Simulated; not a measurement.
# The self-interstitial Al_i (6-fold void) in SrAl2S4 (Cccm) at charge +2

One charge state (+2) of a self-interstitial in SrAl2S4 (Cccm), run in a cell of 56 host atoms with 1 Al put in.

Calculated with an electronic-structure code; plane-wave PAW DFT, PBEsol; relaxation and single points of a defect supercell at fixed charge in a uniform background.

### Step 1. The starting structure

The cell holds 57 atoms: 8 Sr, 17 Al and 32 S. Its edges and angles: a = 14.695 Å, b = 11.978 Å, c = 11.937 Å, α = 75.8°, β = 52.2°, γ = 52.0°. It derives from SrAl2S4 (space group Cccm). Nearest the centre at fractional (0.111, 0.111, 0.889): Al57 at 0.00 Å, S30 at 2.94 Å, S27 at 2.94 Å, Sr3 at 2.97 Å, Sr2 at 2.97 Å, S46 at 3.04 Å, S45 at 3.04 Å, S44 at 3.21 Å. The cell carries charge +2.

Screening for the image-charge correction: ε∞ = (5.15, 4.65, 4.64), ε0 = (9.32, 8.46, 7.92), from a response run on this crystal (DFPT, PBEsol) at that run's own cell.

The cell's shortest repeat is 11.8 Å.

The total moment is held at 1 μB.

### Step 2. Relaxing the atoms, PBEsol

Random displacements of about 0.05 Å break the site symmetry at the start, so that the relaxation can reach a distorted minimum if there is one. Forces are taken at one point at (¼, ¼, ¼). The cell holds 2 electrons fewer than the neutral one, with a uniform background that keeps it neutral on the whole. The electron count is odd, so at least one spin is unpaired; this run locks the moment at 1 μB.

The input, qp2_M1.relax/input.yaml:

```yaml
crystal:
  lattice:
    - [0.0, 10.36681709, 10.41477452]
    - [5.91708563, 0.0, 10.41477452]
    - [5.91708563, 10.36681709, 0.0]
  atoms:
    - { symbol: Sr, position: [0.375, 0.875, 0.125] }
    - { symbol: Sr, position: [0.375, 0.875, 0.625] }
    - { symbol: Sr, position: [0.875, 0.375, 0.125] }
    - { symbol: Sr, position: [0.875, 0.375, 0.625] }
    - { symbol: Sr, position: [0.125, 0.625, 0.375] }
    - { symbol: Sr, position: [0.125, 0.625, 0.875] }
    - { symbol: Sr, position: [0.625, 0.125, 0.375] }
    - { symbol: Sr, position: [0.625, 0.125, 0.875] }
    - { symbol: Al, position: [0.11860939, 0.88139061, 0.11981368] }
    - { symbol: Al, position: [0.11860939, 0.88139061, 0.61981368] }
    - { symbol: Al, position: [0.61860939, 0.38139061, 0.11981368] }
    - { symbol: Al, position: [0.61860939, 0.38139061, 0.61981368] }
    - { symbol: Al, position: [0.38139061, 0.61860939, 0.38018632] }
    - { symbol: Al, position: [0.38139061, 0.61860939, 0.88018632] }
    - { symbol: Al, position: [0.88139061, 0.11860939, 0.38018632] }
    - { symbol: Al, position: [0.88139061, 0.11860939, 0.88018632] }
    - { symbol: Al, position: [0.36981368, 0.13018632, 0.36860939] }
    - { symbol: Al, position: [0.36981368, 0.13018632, 0.86860939] }
    - { symbol: Al, position: [0.86981368, 0.63018632, 0.36860939] }
    - { symbol: Al, position: [0.86981368, 0.63018632, 0.86860939] }
    - { symbol: Al, position: [0.13018632, 0.36981368, 0.13139061] }
    - { symbol: Al, position: [0.13018632, 0.36981368, 0.63139061] }
    - { symbol: Al, position: [0.63018632, 0.86981368, 0.13139061] }
    - { symbol: Al, position: [0.63018632, 0.86981368, 0.63139061] }
    - { symbol: S, position: [0.32363615, 0.67636385, 0.09106717] }
    - { symbol: S, position: [0.32363615, 0.67636385, 0.59106717] }
    - { symbol: S, position: [0.82363615, 0.17636385, 0.09106717] }
    - { symbol: S, position: [0.82363615, 0.17636385, 0.59106717] }
    - { symbol: S, position: [0.17636385, 0.82363615, 0.40893283] }
    - { symbol: S, position: [0.17636385, 0.82363615, 0.90893283] }
    - { symbol: S, position: [0.67636385, 0.32363615, 0.40893283] }
    - { symbol: S, position: [0.67636385, 0.32363615, 0.90893283] }
    - { symbol: S, position: [0.34106717, 0.15893283, 0.07363615] }
    - { symbol: S, position: [0.34106717, 0.15893283, 0.57363615] }
    - { symbol: S, position: [0.84106717, 0.65893283, 0.07363615] }
    - { symbol: S, position: [0.84106717, 0.65893283, 0.57363615] }
    - { symbol: S, position: [0.15893283, 0.34106717, 0.42636385] }
    - { symbol: S, position: [0.15893283, 0.34106717, 0.92636385] }
    - { symbol: S, position: [0.65893283, 0.84106717, 0.42636385] }
    - { symbol: S, position: [0.65893283, 0.84106717, 0.92636385] }
    - { symbol: S, position: [0.41743096, 0.91743096, 0.33256904] }
    - { symbol: S, position: [0.41743096, 0.91743096, 0.83256904] }
    - { symbol: S, position: [0.91743096, 0.41743096, 0.33256904] }
    - { symbol: S, position: [0.91743096, 0.41743096, 0.83256904] }
    - { symbol: S, position: [0.08256904, 0.08256904, 0.16743096] }
    - { symbol: S, position: [0.08256904, 0.08256904, 0.66743096] }
    - { symbol: S, position: [0.58256904, 0.58256904, 0.16743096] }
    - { symbol: S, position: [0.58256904, 0.58256904, 0.66743096] }
    - { symbol: S, position: [0.08256904, 0.58256904, 0.16743096] }
    - { symbol: S, position: [0.08256904, 0.58256904, 0.66743096] }
    - { symbol: S, position: [0.58256904, 0.08256904, 0.16743096] }
    - { symbol: S, position: [0.58256904, 0.08256904, 0.66743096] }
    - { symbol: S, position: [0.41743096, 0.41743096, 0.33256904] }
    - { symbol: S, position: [0.41743096, 0.41743096, 0.83256904] }
    - { symbol: S, position: [0.91743096, 0.91743096, 0.33256904] }
    - { symbol: S, position: [0.91743096, 0.91743096, 0.83256904] }
    - { symbol: Al, position: [0.110877, 0.110877, 0.889123] }
  host:
    repeats: [1, 1, 1]
    atoms:
      - { symbol: Sr, position: [0.375, 0.875, 0.125] }
      - { symbol: Sr, position: [0.375, 0.875, 0.625] }
      # ... 54 more atoms of the perfect host
total_charge: 2
basis:
  ecutwfc: 420
  xc_grid: 2
hamiltonian:
  xc: pbesol
kpoints:
  mp_grid: { grid: [1, 1, 1], shift: [0.25, 0.25, 0.25] }
magnetization:
  spin_polarized: true
  initial_magnetization: 1
  spin_locking: { lock_magnetization: hard }
scf:
  occupations: { method: fixed }
  max_iter: 80
output:
  forces: true
  charged_corrections:
    epsilon: [5.15, 4.65, 4.64]
    static_epsilon: [9.32, 8.46, 7.92]
    defect_position: [0.110877, 0.110877, 0.889123]
relax:
  f_tol: 0.02
  max_steps: 80
  random_displacement: { amplitude: 0.05, seed: 4303 }
checkpoint:
  write: "../qp2_M1.relax.run"
  compress: false
  write_wavefunctions: true
  write_every: 100000
```

Launch:

```sh
$ dft run input.yaml --threads 4 --pin off --max-ram 7536MiB --backend cpu --events-out ev --progress --plain --runs-dir out
```

Numbers of over 12 decimals in the logs are rounded to 6 here.

What it wrote:

```text
[... repeated set-up lines and file paths are left out, and long positions are rounded to six places ...]
Engine: dft, x86_64-unknown-linux-gnu
Pseudopotentials: kind: paw
Pseudopotential: Sr, paw, valence charge 10, recommended cutoff 420 eV (normal), Sr.paw
Pseudopotential: Al, paw, valence charge 3, recommended cutoff 420 eV (normal), Al.paw
Pseudopotential: S, paw, valence charge 6, recommended cutoff 420 eV (normal), S.paw
Functional definition: PBEsol
  exchange = pbesol_x
  correlation = pbesol_c
Crystal: 57 atoms, lattice volume = 1277.713 Å³
Basis set: ecut = 420 eV, 24919 PW (Γ), exchange–correlation on 200×162×160 points (8 copies of the dense FFT grid, shifted against one another)
Bands: 218, of which v1, the nominal top of the filled ones, is band 161 counted from 1 (160 counted from 0)
Symmetry: 1 space group operations
k-points: 1
Non-local potential: Sr, projectors of the file, l = 0: 3, l = 1: 2, l = 2: 2
Non-local potential: Al, projectors of the file, l = 0: 2, l = 1: 2, l = 2: 1
Non-local potential: S, projectors of the file, l = 0: 2, l = 1: 2, l = 2: 2
PAW form: soft (Blöchl's): semilocal exchange-correlation on the pseudo side does not see the compensation charge
PAW frozen core: Sr, regenerated for the run's functional, and the local potential with it (the file was generated under x = pbe(κ = 0.804, μ = 0.219515), c = pbe(β = 0.066725))
PAW frozen core: Al, regenerated for the run's functional, and the local potential with it (the file was generated under x = pbe(κ = 0.804, μ = 0.219515), c = pbe(β = 0.066725))
PAW frozen core: S, regenerated for the run's functional, and the local potential with it (the file was generated under x = pbe(κ = 0.804, μ = 0.219515), c = pbe(β = 0.066725))
PAW one-centre angular grid: Sr, 110 points (default); XC on 64 Gauss nodes
PAW one-centre angular grid: Al, 110 points (default); XC on 64 Gauss nodes
PAW one-centre angular grid: S, 110 points (default); XC on 64 Gauss nodes
Initial density: superposition of atomic densities (chi_scale 0.1, normalization cell, long waves kept (reshape's long-wave potential 0.06 eV rms))
Starting moments: Σ|m| = 1 μB on 57 of 57 sites
Initial wavefunctions: pseudopotential atomic-orbital guess
Functional: x = pbesol(κ = 0.804, μ = 0.123457), c = pbesol(β = 0.046)
SCF iter   1: F=—  HF=-65276.498766 eV  |F-HF|=—  |Δ(HF+E_count)|=         —  Δρ=1.98e-2 (↑1.94e-2 ↓1.98e-2)  dr2=3.53e1  dr2_m=2.28e-2  M=1.000 μB ∫|m|=1.007 μB  β_m=0.30  ethr=3.10e-3  ⟨swp⟩=8.0  Hψ=1554  notcnv=0  defer=110
preconditioner: auto → Resta (q_TF=auto, 2.167 Å⁻¹)  ε∞=4.0  [insulator: Δε(μ)=0.304 eV  Ē_g=9.558 eV  n_scr=192 (ndim 8)  ℏωp=16.7 eV  f_vac=0.000  ε∞_Penn≈4.0]
spin=Collinear: Resta preconditioning applied to the charge; magnetization (m = ρ↑ − ρ↓) channel mixes plain (no charge-response kernel on spin).
SCF iter   2: F=—  HF=-65269.648960 eV  |F-HF|=—  |Δ(HF+E_count)|=    6.85e0  Δρ=1.40e-2 (↑1.37e-2 ↓1.40e-2)  dr2=1.80e1  dr2_m=9.89e-3  M=1.000 μB ∫|m|=1.009 μB  β_m=0.65  ethr=3.10e-3  ⟨swp⟩=5.0  Hψ=792  notcnv=0  defer=111
SCF iter   3: F=—  HF=-65262.748401 eV  |F-HF|=—  |Δ(HF+E_count)|=    6.90e0  Δρ=2.40e-3 (↑2.40e-3 ↓2.40e-3)  dr2=3.47e-1  dr2_m=6.18e-4  M=1.000 μB ∫|m|=1.034 μB  β_m=0.82  ethr=3.10e-3  ⟨swp⟩=4.5  Hψ=679  notcnv=0  defer=110
SCF iter   4: F=—  HF=-65262.794257 eV  |F-HF|=—  |Δ(HF+E_count)|=   4.59e-2  Δρ=6.17e-4 (↑6.07e-4 ↓6.17e-4)  dr2=3.39e-2  dr2_m=8.00e-5  M=1.000 μB ∫|m|=1.043 μB  β_m=0.85  ethr=1.08e-4  ⟨swp⟩=3.5  Hψ=801  notcnv=0  defer=110
SCF iter   5: F=—  HF=-65262.807765 eV  |F-HF|=—  |Δ(HF+E_count)|=   1.35e-2  Δρ=2.10e-4 (↑1.99e-4 ↓2.10e-4)  dr2=5.31e-3  dr2_m=9.12e-6  M=1.000 μB ∫|m|=1.045 μB  β_m=0.93  ethr=1.05e-5  ⟨swp⟩=3.0  Hψ=552  notcnv=0  defer=111
SCF iter   6: F=—  HF=-65262.815939 eV  |F-HF|=—  |Δ(HF+E_count)|=   8.17e-3  Δρ=9.61e-5 (↑8.48e-5 ↓9.61e-5)  dr2=1.22e-3  dr2_m=2.65e-6  M=1.000 μB ∫|m|=1.045 μB  β_m=0.96  ethr=1.65e-6  ⟨swp⟩=2.0  Hψ=594  notcnv=0  defer=111
SCF iter   7: F=—  HF=-65262.817709 eV  |F-HF|=—  |Δ(HF+E_count)|=   1.77e-3  Δρ=4.45e-5 (↑3.29e-5 ↓4.45e-5)  dr2=1.83e-4  dr2_m=1.68e-6  M=1.000 μB ∫|m|=1.046 μB  β_m=0.98  ethr=3.80e-7  ⟨swp⟩=2.0  Hψ=618  notcnv=0  defer=111
SCF iter   8: F=—  HF=-65262.817968 eV  |F-HF|=—  |Δ(HF+E_count)|=   2.60e-4  Δρ=2.46e-5 (↑1.41e-5 ↓2.46e-5)  dr2=4.94e-5  dr2_m=7.74e-7  M=1.000 μB ∫|m|=1.046 μB  β_m=0.91  ethr=5.71e-8  ⟨swp⟩=2.0  Hψ=576  notcnv=0  defer=111
SCF iter   9: F=—  HF=-65262.817989 eV  |F-HF|=—  |Δ(HF+E_count)|=   2.07e-5  Δρ=1.09e-5 (↑4.96e-6 ↓1.09e-5)  dr2=1.14e-5  dr2_m=2.53e-7  M=1.000 μB ∫|m|=1.045 μB  β_m=0.83  ethr=1.54e-8  ⟨swp⟩=2.0  Hψ=511  notcnv=0  defer=111
SCF iter  10: F=-65262.817992 eV  HF=-65262.817992 eV  |F-HF|=1.69e-7  |Δ(HF+E_count)|=   2.53e-6  Δρ=2.56e-6 (↑2.11e-6 ↓2.56e-6)  dr2=6.06e-7  dr2_m=3.80e-9  M=1.000 μB ∫|m|=1.045 μB  ethr=3.12e-9  ⟨swp⟩=3.0  Hψ=1078  notcnv=0
SCF 1 converged in 10 iterations: F = -65262.817992 eV  dr2 = 6.06e-7
  greatest PAW one-centre occupation: 0.986 electrons in one spin orbital (limit 2), on the Sr atom at site 6 (counted from 0), in its partial waves of l = 0
relax step   1: F+E_penalty+E_count = -65262.81799185 eV  Δ(F+E_penalty+E_count) = +0.000e0 eV  max|allowed force component| = 1.908e0 eV/Å  Δτ_max = 0.0000 Å  (10 SCF iters, dr2 threshold 1.00e-5 eV, accepted)
[... the SCF cycles and remarks between the steps are left out from here to the last step ...]
relax step   2: F+E_penalty+E_count = -65264.12297467 eV  Δ(F+E_penalty+E_count) = -1.305e0 eV  max|allowed force component| = 8.854e-1 eV/Å  Δτ_max = 0.1962 Å  (6 SCF iters, dr2 threshold 1.00e-4 eV, accepted)
relax step   3: F+E_penalty+E_count = -65264.81408987 eV  Δ(F+E_penalty+E_count) = -6.911e-1 eV  max|allowed force component| = 5.488e-1 eV/Å  Δτ_max = 0.1959 Å  (6 SCF iters, dr2 threshold 4.90e-5 eV, accepted)
relax step   4: F+E_penalty+E_count = -65264.98316791 eV  Δ(F+E_penalty+E_count) = -1.691e-1 eV  max|allowed force component| = 3.611e-1 eV/Å  Δτ_max = 0.1955 Å  (6 SCF iters, dr2 threshold 6.48e-5 eV, accepted)
relax step   5: F+E_penalty+E_count = -65265.09503047 eV  Δ(F+E_penalty+E_count) = -1.119e-1 eV  max|allowed force component| = 1.829e-1 eV/Å  Δτ_max = 0.1938 Å  (6 SCF iters, dr2 threshold 5.01e-5 eV, accepted)
relax step   6: F+E_penalty+E_count = -65265.11841345 eV  Δ(F+E_penalty+E_count) = -2.338e-2 eV  max|allowed force component| = 1.642e-1 eV/Å  Δτ_max = 0.2000 Å  (7 SCF iters, dr2 threshold 8.57e-6 eV, accepted)
relax step   7: F+E_penalty+E_count = -65265.17033265 eV  Δ(F+E_penalty+E_count) = -5.192e-2 eV  max|allowed force component| = 5.817e-2 eV/Å  Δτ_max = 0.0674 Å  (5 SCF iters, dr2 threshold 6.91e-6 eV, accepted)
relax step   8: F+E_penalty+E_count = -65265.16606271 eV  Δ(F+E_penalty+E_count) = +4.270e-3 eV  max|allowed force component| = 5.324e-2 eV/Å  Δτ_max = 0.1104 Å  (7 SCF iters, dr2 threshold 4.25e-7 eV, rejected (line search))
relax step   9: F+E_penalty+E_count = -65265.17249623 eV  Δ(F+E_penalty+E_count) = -2.164e-3 eV  max|allowed force component| = 3.816e-2 eV/Å  Δτ_max = 0.0192 Å  (7 SCF iters, accepted)
SCF iter   1: F=—  HF=-65265.173168 eV  |F-HF|=—  |Δ(HF+E_count)|=         —  Δρ=1.85e-4 (↑1.81e-4 ↓1.85e-4)  dr2=2.75e-3  dr2_m=1.21e-5  M=1.000 μB ∫|m|=1.046 μB  β_m=0.30  ethr=6.51e-6  ⟨swp⟩=6.0  Hψ=822  notcnv=0  defer=111
SCF iter   2: F=—  HF=-65265.172817 eV  |F-HF|=—  |Δ(HF+E_count)|=   3.51e-4  Δρ=1.30e-4 (↑1.27e-4 ↓1.30e-4)  dr2=1.20e-3  dr2_m=5.90e-6  M=1.000 μB ∫|m|=1.046 μB  β_m=0.60  ethr=8.57e-7  ⟨swp⟩=1.5  Hψ=453  notcnv=0  defer=111
SCF iter   3: F=—  HF=-65265.172531 eV  |F-HF|=—  |Δ(HF+E_count)|=   2.86e-4  Δρ=2.54e-5 (↑2.49e-5 ↓2.54e-5)  dr2=2.85e-5  dr2_m=2.43e-7  M=1.000 μB ∫|m|=1.046 μB  β_m=0.69  ethr=3.75e-7  ⟨swp⟩=2.0  Hψ=638  notcnv=0  defer=111
SCF iter   4: F=—  HF=-65265.173582 eV  |F-HF|=—  |Δ(HF+E_count)|=   1.05e-3  Δρ=6.60e-6 (↑6.45e-6 ↓6.60e-6)  dr2=2.73e-6  dr2_m=3.88e-8  M=1.000 μB ∫|m|=1.046 μB  β_m=0.74  ethr=8.86e-9  ⟨swp⟩=2.0  Hψ=647  notcnv=0  defer=109
SCF iter   5: F=—  HF=-65265.173582 eV  |F-HF|=—  |Δ(HF+E_count)|=   5.46e-7  Δρ=1.90e-6 (↑1.90e-6 ↓1.78e-6)  dr2=2.18e-7  dr2_m=4.62e-9  M=1.000 μB ∫|m|=1.046 μB  β_m=0.86  ethr=8.51e-10  ⟨swp⟩=2.0  Hψ=525  notcnv=0  defer=109
SCF iter   6: F=-65265.173582 eV  HF=-65265.173582 eV  |F-HF|=9.47e-9  |Δ(HF+E_count)|=   1.45e-7  Δρ=6.26e-7 (↑6.26e-7 ↓6.09e-7)  dr2=3.46e-8  dr2_m=2.48e-10  M=1.000 μB ∫|m|=1.046 μB  ethr=3.12e-11  ⟨swp⟩=4.5  Hψ=1390  notcnv=0
SCF 10 converged in 6 iterations: F = -65265.173582 eV  dr2 = 3.46e-8
relax step  10: F+E_penalty+E_count = -65265.17358239 eV  Δ(F+E_penalty+E_count) = -1.086e-3 eV  max|allowed force component| = 1.500e-2 eV/Å  Δτ_max = 0.0181 Å  (6 SCF iters, accepted)
NSCF: frozen V_eff on 1 k-points
the band table was solved once a step of the walk had ended and its energy, with any forces and stress, was formed, with the checks that follow a solve (2422 applications of the Hamiltonian). They found nothing against the state; [...]
SCF converged after 6 iterations
Stability checked in part: among states of this total moment the steps that led to this state did not find it unstable. No probe was made; neither looks for a lower state of another moment (fixed_total_moment; see scf.lower_state_search)
Magnetization: 1.0000 μB (161.0000 up, 160.0000 down)
Absolute magnetization: 1.0462 μB (∫|ρ↑−ρ↓|, with the PAW one-centre terms)
Spin contamination: 0.0029 ħ² per cell (⟨S²⟩ above its minimum at these occupations)
Per-site moments (μB) at R_I (Å): [(0.000450729, 1.245607), (0.00465683, 1.213072), (0.00442167, 1.211327), [... 54 left out ...]
Free energy (F): -65265.173582 eV
Harris-Foulkes:  -65265.173582 eV  (|F-HF|=9.47e-9)
Internal energy: -65265.173582 eV  (E = F + TS)
E sigma→0 (E₀):  -65265.173582 eV
Fermi energy:    5.630143 (↑ 5.630143, ↓ 4.582860) eV
--- Per-component energies (eV) ---
  E_band       = -938.419228
  E_kinetic    = 5780.997001
  E_local      = -10136.377265  (includes V_loc(G=0)·N_el)
  E_nonlocal   = 2709.223818
  E_hartree    = 2925.387010
  E_xc         = -5122.433087
  E_vxc        = -4588.472310  (∫ρ·V_xc dr)
  E_paw        = -47580.626673  (= ΣΔE_a)
  E_vpaw       = -554.565180  (= ΣTr[D̂ρ^β])
  E_aug_tail   = -0.000001  (compensation charges beyond the density's cutoff)
  E_ewald      = -13844.726905
  E_core_change = 3.382520  (= ΣΔE_core)
  E_smearing   = -0.000000  (= −TS)
  E_closure    = 0.000000  (closes the sum)
  E_deformation_potential = 24.966426  (in the stress; not in F)
  Σ components = -65265.173582   (vs F -65265.173582, Δ=0.00e0)
--- Forces (eV/Å), atoms counted from 1 ---
  atom   1  Sr     0.00235524     0.01052359     0.00474251
  atom   2  Sr     0.00012199     0.00095597     0.00501448
  atom   3  Sr     0.00021902    -0.00232492     0.00046288
  [... 12 atoms left out ...]
  atom  16  Al    -0.00818692     0.00165632     0.00414222
  [... 10 atoms left out ...]
  atom  27  S      0.00722980     0.00166779    -0.00127554
  [... 2 atoms left out ...]
  atom  30  S      0.00395844    -0.00495749     0.00093229
  [... 11 atoms left out ...]
  atom  42  S      0.00229400     0.00531431    -0.00195238
  [... 1 atom left out ...]
  atom  44  S     -0.00358438    -0.00558860     0.00097545
  atom  45  S     -0.00010646     0.00280230    -0.00585167
  atom  46  S      0.00560384    -0.00236332    -0.01297338
  [... 10 atoms left out ...]
  atom  57  Al    -0.00553299    -0.00381612     0.00338565
  max |Σ_I F_I| component: 2.73e-5 eV/Å
--- Charged-cell corrections in eV (Makov–Payne, q = +2.000 e, ε = [9.320, 8.460, 7.920]) ---
  F (periodic)     = -65265.173582  (uncorrected; the corrections below are reported, never added to it)
  E_corr1          = +0.892876  (monopole, q²α_M/2ε̄L, of the cell on which ε is isotropic)
  F Makov-Payne    = -65264.280706  (F + E_corr1; no measured alignment; for a localised charge, not one spread in a band: unchecked)
  no potential alignment in this run, which stands beside a crystal: run the host's input off dft write-host-input, and read the two finished runs by dft place-levels (neither reads a slab, a wire or a sheet, whose cell leaves a vacuum)
--- Band table (eV) ---
  k-point 0 ↑: bands = ["-28.8451", "-28.8391", "-28.8311", "-28.8240", [... 210 left out ...] "10.8059", "10.8506", "10.8980", "10.9678"]
  k-point 0 ↓: bands = ["-28.8448", "-28.8364", "-28.8307", "-28.8212", [... 210 left out ...] "10.8280", "10.8698", "10.9101", "10.9806"]
--- Relaxed structure (10 steps of the walk, 9 accepted, 0 SCFs on fresh bases) ---
  F+E_penalty+E_count = -65265.17358239 eV   max|allowed force component| = 1.500e-2 eV/Å
  atoms:
    - { symbol: Sr, position: [0.378785, 0.876561, 0.118048] }
    - { symbol: Sr, position: [0.405442, 0.857271, 0.593860] }
    - { symbol: Sr, position: [0.854701, 0.408729, 0.144577] }
    [... 12 atoms left out ...]
    - { symbol: Al, position: [0.868087, 0.117354, 0.881058] }
    [... 10 atoms left out ...]
    - { symbol: S, position: [0.827826, 0.169482, 0.085851] }
    [... 2 atoms left out ...]
    - { symbol: S, position: [0.169088, 0.827753, 0.917799] }
    [... 11 atoms left out ...]
    - { symbol: S, position: [0.412087, 0.921195, 0.828359] }
    [... 1 atom left out ...]
    - { symbol: S, position: [0.918502, 0.414811, 0.839715] }
    - { symbol: S, position: [0.077274, 0.082530, 0.145827] }
    - { symbol: S, position: [0.082847, 0.078071, 0.692280] }
    [... 10 atoms left out ...]
    - { symbol: Al, position: [0.076455, 0.075885, 0.927218] }
```

The job ended after 96 s (4 threads of Intel Xeon 6975P-C (Granite Rapids), shared host; peak memory 3.2 GiB).

Step by step:

| step | energy less that of the first step (eV) | largest force component (eV/Å) |
| --- | --- | --- |
| 1 | 0.0000 | 1.9085 |
| 2 | -1.3050 | 0.8854 |
| 3 | -1.9961 | 0.5488 |
| 4 | -2.1652 | 0.3611 |
| 5 | -2.2770 | 0.1829 |
| 6 | -2.3004 | 0.1642 |
| 7 | -2.3523 | 0.0582 |
| 8 | -2.3481 | 0.0532 |
| 9 | -2.3545 | 0.0382 |
| 10 | -2.3556 | 0.0150 |

Relaxation step 8 was tried and not accepted.

The atoms that moved most (Å, from the sites as typed, ahead of the random displacement, the mean shift of all atoms taken out):

| atom | dx | dy | dz | length |
| --- | --- | --- | --- | --- |
| Al57 | 0.013 | 0.041 | -0.725 | 0.726 |
| Sr3 | 0.310 | -0.005 | 0.138 | 0.340 |
| Sr2 | -0.294 | -0.004 | 0.130 | 0.322 |
| S45 | -0.133 | -0.276 | -0.057 | 0.312 |
| S46 | 0.115 | 0.263 | -0.046 | 0.291 |
| Al9 | 0.000 | 0.139 | -0.179 | 0.226 |
| Al16 | -0.007 | -0.126 | -0.154 | 0.199 |
| S55 | 0.073 | 0.079 | -0.052 | 0.119 |

The largest force component ends at 0.0150 eV/Å, within the tolerance of 0.02 eV/Å. The energy fell by 2.36 eV, counted from the randomly displaced start.

Neighbours of Al57 at the end:

| atom | distance (Å) |
| --- | --- |
| S30 | 2.385 |
| S27 | 2.388 |
| S45 | 2.638 |
| S46 | 2.742 |
| Al9 | 3.116 |
| Al16 | 3.160 |
| S42 | 3.439 |
| Sr3 | 3.455 |
| Sr2 | 3.463 |
| S44 | 3.499 |

(Continued in part 2 of 2.)

[Logs are printed without paths, hosts, clocks, repeated set-up lines and the standing remarks that a program may print on its own settings, such as how far it seeks lower states.]

[Hosts, paths, dates, database ids (printed as entryN), source tags and the programs' standing remarks are cut or masked in the printed files.]

[A defect's name tells the site on which it was built; relaxed atoms can leave that site.]

[For some hosts the program warned that the k-mesh of the response run may be too coarse for force constants and the static dielectric constant; such warnings are not shown here.]
